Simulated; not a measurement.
# The antisite B_P in BP (F-43m) at charge −1, part 2 of 2

How does the lattice of BP (F-43m) respond to B_P at charge −1, and which states lie at the filling edge? The model is a cell of 54 host atoms with 1 P taken out and 1 B put in.

Plane-wave PAW DFT, r2SCAN and PBEsol; relaxation and single points of a defect supercell at fixed charge in a uniform background.

So far. Step 2 (Relaxation, r2SCAN): Among the atoms that came to bonding distance: B35–B10 1.77 Å (from 1.96).

## Step 3: Single point

Level of this step: plane-wave PAW DFT, r2SCAN; single point of a charged defect supercell on the structure relaxed with r2SCAN.

This run also reports how far each state near the gap is spread, and the spin density at the nuclei.

File qm1_M1.point/input.yaml:

```yaml
crystal:
  checkpoint: "../qm1_M1.relax.run"
  host: checkpoint
total_charge: -1
basis:
  ecutwfc: 500
  xc_grid: 2
hamiltonian:
  xc: r2scan
kpoints:
  mp_grid: { grid: [2, 2, 2], shift: [0.5, 0.5, 0.5] }
magnetization:
  spin_polarized: true
  initial_magnetization: 1
  spin_locking: { lock_magnetization: hard }
scf:
  occupations: { method: fixed }
  max_iter: 60
output:
  forces: true
  eigenvalues: true
  charged_corrections:
    epsilon: 9.31
    static_epsilon: 9.42
    defect_position: [0.25, 0.583333, 0.583333]
  eigenstates: { localisation: true }
  populations: true
  efg: {}
checkpoint:
  read: "../qm1_M1.relax.run"
  write: "../qm1_M1.point.run"
  compress: false
  write_wavefunctions: false
  write_every: 100000
```

Launch:

```
$ dft run input.yaml --threads 4 --pin off --max-ram 7536MiB --backend cpu --events-out ev --progress --plain --runs-dir out
```

Numbers of over 12 decimals in the logs are rounded to 6 here.

The program printed:

```text
[...]
crystal.checkpoint: the structure is that of <dir>, a `relax` run, at its step 11: its result, under r2scan at a charge of -1 e; 54 atoms read, 0 with a starting moment; crystal.structure_sha256 for this input is
[...]
Crystal: 54 atoms, lattice volume = 630.197 Å³
Basis set: ecut = 500 eV, 16049 PW (Γ), exchange–correlation on 144×144×144 points (8 copies of the dense FFT grid, shifted against one another)
Bands: 162, of which v1, the nominal top of the filled ones, is band 108 counted from 1 (107 counted from 0)
Symmetry: 1 space group operations
[...]
k-points: 4 of 8 (time reversal used)
[...]
Stability of the state it starts from, as read at its close in the collinear treatment: not read, because the mixer in use, unlike msr1, does not test its closes by its own steps (another_mixer); its run was given moments
Starting moments: Σ|m| = 1 μB on 54 of 54 sites; this step starts from the density that it was given
[...]
SCF iter   1: F=—  HF=-24135.399946 eV  |F-HF|=—  |Δ(HF+E_count)|=         —  Δρ=3.08e-7 (↑2.76e-7 ↓3.08e-7)  dr2=1.58e-9  dr2_τ=2.94e-12  dr2_m=8.52e-12  M=1.000 μB ∫|m|=1.099 μB  β_m=1.20  ethr=2.34e-12  ⟨swp⟩=3.5  Hψ=3062  notcnv=0
[...]
SCF iter   2: F=-24135.399946 eV  HF=-24135.399946 eV  |F-HF|=3.13e-10  |Δ(HF+E_count)|=  3.17e-10  Δρ=2.37e-7 (↑2.19e-7 ↓2.37e-7)  dr2=9.60e-10  dr2_τ=1.61e-12  dr2_m=2.39e-12  M=1.000 μB ∫|m|=1.099 μB  ethr=1.00e-12  ⟨swp⟩=2.0  Hψ=1967  notcnv=0
SCF 1 converged in 2 iterations: F = -24135.399946 eV  dr2 = 9.60e-10
[...]
this state was not tested for a lower state beside it, because the mixer in use, unlike msr1, does not test its closes by its own steps (another_mixer; see scf.mixing.algorithm and scf.lower_state_search)
SCF converged after 2 iterations
Magnetization: 1.0000 μB (108.0000 up, 107.0000 down)
Absolute magnetization: 1.1008 μB (∫|ρ↑−ρ↓|, with the PAW one-centre terms)
[...]
Per-site moments (μB) at R_I (Å): [(0.00534693, 0.811156), (0.00541463, 0.809858), (0.00480179, 0.809743), [... 51 left out ...]
Free energy (F): -24135.399946 eV
[...]
Internal energy: -24135.399946 eV  (E = F + TS)
E sigma→0 (E₀):  -24135.399946 eV
Fermi energy:    9.222482 (↑ 9.145304, ↓ 9.222482) eV
[...]
--- Forces (eV/Å), atoms counted from 1 ---
  atom   1  B      0.00005295     0.00009700     0.00001476
  atom   2  P      0.00041827     0.00021059    -0.00040211
  [... 3 atoms left out ...]
  atom   6  P      0.00048586     0.00050998    -0.00043964
  [... 3 atoms left out ...]
  atom  10  B      0.00179601     0.00086661    -0.00036556
  [... 1 atom left out ...]
  atom  12  P      0.00051305     0.00024998    -0.00019643
  [... 4 atoms left out ...]
  atom  17  B      0.00086099    -0.00205232     0.00092881
  [... 4 atoms left out ...]
  atom  22  P      0.00039333     0.00024777    -0.00139341
  [... 6 atoms left out ...]
  atom  29  B     -0.00195952     0.00172335     0.00121766
  [... 3 atoms left out ...]
  atom  33  B     -0.00076373    -0.00179585     0.00045773
  [... 1 atom left out ...]
  atom  35  B     -0.00035334    -0.00027774    -0.00072482
  [... 12 atoms left out ...]
  atom  48  P      0.00020863     0.00086909    -0.00054653
  [... 3 atoms left out ...]
  atom  52  P      0.00066149    -0.00071112    -0.00126747
  [... 2 atoms left out ...]
  max |Σ_I F_I| component: 2.26e-3 eV/Å
--- PAW observables at the nuclei: V_zz in 10²¹ V/m², potentials from the cell's mean, atoms counted from 1 ---
  [... 10 lines on atoms farther from the defect left out ...]
  atom   6  P  V_zz =    -1.347828   η = 0.5327   by run symmetry: allowed
            electrostatic potential = -1495.008229 V   contact ρ = 15991.112207 e/Å³   contact ρ_s (e/Å³): all electrons +0.005124, valence -0.007215
  [... 6 lines on atoms farther from the defect left out ...]
  atom  10  B  V_zz =    +1.006751   η = 0.8328   by run symmetry: allowed
[...]
atom  12  P  V_zz =    -1.517764   η = 0.1965   by run symmetry: allowed
[...]
atom  17  B  V_zz =    -0.432869   η = 0.0834   by run symmetry: allowed
[...]
atom  22  P  V_zz =    +1.006142   η = 0.9368   by run symmetry: allowed
[...]
atom  29  B  V_zz =    -0.983381   η = 0.1688   by run symmetry: allowed
[...]
atom  33  B  V_zz =    -0.996466   η = 0.1623   by run symmetry: allowed
[...]
atom  35  B  V_zz =    -1.427004   η = 0.0414   by run symmetry: allowed
[...]
atom  48  P  V_zz =    +1.330562   η = 0.9906   by run symmetry: allowed
[...]
atom  52  P  V_zz =    +1.334733   η = 0.9715   by run symmetry: allowed
[...]
--- Charged-cell corrections in eV (Makov–Payne, q = -1.000 e, ε = 9.310 of the electrons, 9.420 with the ions) ---
[...]
E_corr1          = +0.260527  (monopole, q²α_M/2εL)
  F Makov-Payne    = n/a  (the rows are of the electrons' constant alone; dft place-levels tells what screens the charge)
[...]
--- Band table (eV; the first three rows and the last of 8) ---
[...]
[... further k-points left out ...]
--- Löwdin populations: 54 sites ---
  site symbol       q [e]    m [muB]
     0      B      3.6926     0.0092
     1      P      4.2574     0.0104
  [... 3 atoms left out ...]
     5      P      4.2644     0.0123
  [... 3 atoms left out ...]
     9      B      3.2534     0.1877
  [... 1 atom left out ...]
    11      P      4.2666     0.0139
  [... 4 atoms left out ...]
    16      B      3.5440     0.1591
  [... 4 atoms left out ...]
    21      P      4.2640     0.0239
  [... 6 atoms left out ...]
    28      B      3.5568     0.0748
  [... 3 atoms left out ...]
    32      B      3.5573     0.0728
  [... 1 atom left out ...]
    34      B      3.5718     0.0029
  [... 12 atoms left out ...]
    47      P      4.2633     0.0094
  [... 3 atoms left out ...]
    51      P      4.2634     0.0097
  [... 2 atoms left out ...]
  spilling = 0.008302 (of n_electrons = 215.000000)
```

Run time: 62 s. Hardware: 4 threads of Arm Neoverse V1, shared host; peak memory 3 GiB; 4.1 min of CPU time.

From eigenstates.tsv, first k-point; energies on the run's zero. The participation number counts the atoms that a state is spread over, of 54; bands count from 0.

```csv
spin,band,energy (eV),occupation,participation,largest share on,share
down,101,7.781,1.00,42.1,B35,0.04
down,102,7.807,1.00,41.5,B35,0.04
down,103,8.249,1.00,32.7,B10,0.09
down,104,8.331,1.00,38.0,B10,0.08
down,105,8.412,1.00,20.0,B35,0.13
down,106,9.223,1.00,22.5,B10,0.12
down,107,9.451,0.00,16.0,B17,0.16
down,108,10.903,0.00,52.0,P20,0.02
down,109,10.907,0.00,51.9,P18,0.02
down,110,10.945,0.00,51.3,B37,0.03
down,111,11.242,0.00,47.9,P20,0.03
up,102,7.738,1.00,41.5,B35,0.04
up,103,8.146,1.00,31.2,B10,0.09
up,104,8.169,1.00,33.2,B10,0.08
up,105,8.367,1.00,18.5,B35,0.14
up,106,9.085,1.00,29.8,B10,0.09
up,107,9.145,1.00,27.6,B17,0.11
up,108,10.886,0.00,52.0,P20,0.02
up,109,10.893,0.00,52.0,P18,0.02
up,110,10.927,0.00,51.4,B37,0.03
up,111,11.229,0.00,48.3,P20,0.03
up,112,11.232,0.00,48.1,P42,0.03
```

Valence electrons by atom (Löwdin), nearest atoms first, with the excess over far atoms of the same element, which can also hold differences between inequivalent host sites (the log counts sites from 0):

```csv
atom,distance from the centre (Å),electrons,excess
B10,0.06,3.253,-0.439
B35,1.82,3.572,-0.121
B29,1.83,3.557,-0.135
B33,1.84,3.557,-0.135
B17,1.86,3.544,-0.148
P48,3.17,4.263,0.003
P52,3.17,4.263,0.003
P22,3.17,4.264,0.004
```

The largest moments in the atoms' spheres: B17 0.09, B10 0.08, B29 0.04, B33 0.04, B41 0.02, B49 0.02 μB.

Contact couplings A = (2/3) μ0 ge μB gN μN ρs / (2S h), for each element's most abundant magnetic isotope:

```csv
atom,isotope,distance from the centre (Å),contact spin density (e/Å³),A (MHz)
B17,11B,1.86,0.228,48.5
P28,31P,3.17,0.0968,26.0
P22,31P,3.17,0.0746,20.0
P26,31P,3.17,0.0741,19.9
B29,11B,1.83,0.0907,19.3
B33,11B,1.84,0.0870,18.5
P36,31P,5.55,-0.0448,-12.0
P46,31P,3.18,-0.0408,-10.9
P4,31P,3.18,-0.0333,-8.9
P8,31P,3.18,-0.0328,-8.8
```

## Step 4: Single point on the relaxed structure, PBEsol

PBEsol on the same structure is run to see how far the result rests on the functional, though not on the errors that semilocal functionals share.

File qm1_M1.pbesol/input.yaml:

```yaml
crystal:
  checkpoint: "../qm1_M1.relax.run"
  host: checkpoint
total_charge: -1
basis:
  ecutwfc: 420
  xc_grid: 2
hamiltonian:
  xc: pbesol
kpoints:
  mp_grid: { grid: [2, 2, 2], shift: [0.5, 0.5, 0.5] }
magnetization:
  spin_polarized: true
  initial_magnetization: 1
  spin_locking: { lock_magnetization: hard }
scf:
  occupations: { method: fermi_dirac, width: 0.01 }
  max_iter: 60
output:
  forces: true
  eigenvalues: true
  charged_corrections:
    epsilon: 9.31
    static_epsilon: 9.42
    defect_position: [0.25, 0.583333, 0.583333]
checkpoint:
  write: "../qm1_M1.pbesol.run"
  compress: false
  write_wavefunctions: false
  write_every: 100000
```

The program printed:

```text
[...]
Crystal: 54 atoms, lattice volume = 630.197 Å³
Basis set: ecut = 420 eV, 12339 PW (Γ), exchange–correlation on 144×144×144 points (8 copies of the dense FFT grid, shifted against one another)
Bands: 162, of which v1, the nominal top of the filled ones, is band 108 counted from 1 (107 counted from 0)
Symmetry: 1 space group operations
[...]
k-points: 4 of 8 (time reversal used)
[...]
Starting moments: Σ|m| = 1 μB on 54 of 54 sites
[...]
SCF iter   1: F=—  HF=-23545.886732 eV  |F-HF|=—  |Δ(HF+E_count)|=         —  Δρ=4.41e-2 (↑4.41e-2 ↓4.31e-2)  dr2=5.70e1  dr2_m=5.04e-3  M=1.000 μB ∫|m|=1.001 μB  β_m=0.30  ethr=3.10e-3  ⟨swp⟩=7.0  Hψ=6582  notcnv=0  defer=91
[...]
atom   6  P     -0.06244529    -0.00667042     0.00368648
  [... 3 atoms left out ...]
  atom  10  B      0.01037753    -0.09253718    -0.10927054
  [... 1 atom left out ...]
  atom  12  P     -0.02777227    -0.00970844     0.04314352
  [... 4 atoms left out ...]
  atom  17  B     -0.15304435     0.11943836     0.13015586
  [... 4 atoms left out ...]
  atom  22  P      0.05397739    -0.03134588    -0.04701611
  [... 6 atoms left out ...]
  atom  29  B      0.05524013    -0.02168633     0.07252812
  [... 3 atoms left out ...]
  atom  33  B      0.05470695     0.05784097    -0.01836456
  [... 1 atom left out ...]
  atom  35  B     -0.02080364    -0.01300752    -0.01115556
  [... 12 atoms left out ...]
  atom  48  P      0.04461970    -0.04792223    -0.01754247
  [... 3 atoms left out ...]
  atom  52  P      0.04553947    -0.01698626    -0.05463445
  [... 2 atoms left out ...]
  max |Σ_I F_I| component: 1.09e-5 eV/Å
[...]
E_corr1          = +0.260527  (monopole, q²α_M/2εL)
[...]
--- Band table (eV; the first three rows and the last of 8) ---
[...]
[... further k-points left out ...]
[key lines of the parts left out:]
SCF converged after 9 iterations
Magnetization: 1.0000 μB (108.0000 up, 107.0000 down)
Free energy (F): -23527.160572 eV
Fermi energy:    9.083434 (↑ 9.833537, ↓ 8.989132) eV
```

Wall time 64 s (4 threads); peak memory 2.4 GiB; 4 min of CPU time.

Under PBEsol at a 2×2×2 shifted mesh the largest force component on this structure is 0.15 eV/Å, so it isn't at rest in these settings.

The largest moments in the atoms' spheres: B17 0.08, B10 0.07, B29 0.04, B33 0.04, B41 0.02, B49 0.02 μB.

From the caveats of place-levels on the r2SCAN run of this state at a 2×2×2 shifted mesh, each cut to its opening words:

- charge −1 (1 μB): it parts from the run at its places by a charge that spreads by about 2.3 Å along one vector (1.4 Å or more is wide), by its potential at epsilon 9.31, taken [...]
- charge −1 (1 μB): filled levels lie above empty ones at the fixed electron count
- charge −1 (1 μB): flagged: stability check not made

## Step 5: Summary of results

| Quantity | Value |
| --- | --- |
| charge | −1 |
| total moment | 1.00 μB, locked in the input |
| energy gained in the first finished relaxation of this state as set up | 2.25 eV, from the randomly displaced start |
| largest displacement from the ideal sites (r2SCAN) | 0.14 Å |
| neighbours of B10 (r2SCAN) | B 1.77, B 1.83, B 1.83, B 1.91, P 3.12, P 3.14, P 3.14, P 3.15, P 3.15, P 3.18, P 3.18 Å |
| move of B10 off its site | 0.06 Å |
| states at the filling edge | highest filled above lowest empty |

At charge −1 the cell relaxes by 2.25 eV from its start (a figure that depends in part on that start) in its first finished relaxation; after the last one (r2SCAN) atoms stand up to 0.14 Å from the ideal sites. place-levels (r2SCAN) holds charge −1 at 1 μB, and puts (0/−1) at 0.21 eV and (−1/−2) at 0.70 eV above the valence top, with a gap of 1.41 eV. The energy fell by 2.254 eV from the randomly displaced start; against the sites as typed, B35 ends farthest off, by 0.14 Å, once the mean shift is taken out. Against a neutral run at the same places, place-levels reads the difference in charge as wide (2.27 Å where it is widest against the cell, wide from 1.36 Å); the carrier so read can be that of either run. Under r2SCAN at a 2×2×2 shifted mesh, the highest filled level lies above the lowest empty one, over k-points or spin channels, which fixed occupations don't describe. Under r2SCAN the spin or a carrier reads as spread out; as far as it is, those hyperfine couplings shrink as the cell grows and aren't those of a centre alone. Limits: r2SCAN makes the gap too small and tends to spread out bound carriers.

[Logs are printed without paths, hosts, clocks, repeated set-up lines and the standing remarks that a program may print on its own settings, such as how far it seeks lower states.]

[Hosts, paths, dates, database ids (printed as entryN), source tags and the programs' standing remarks are cut or masked in the printed files.]

[A defect's name tells the site on which it was built; relaxed atoms can leave that site.]

[For some hosts the program warned that the k-mesh of the response run may be too coarse for force constants and the static dielectric constant; such warnings are not shown here.]
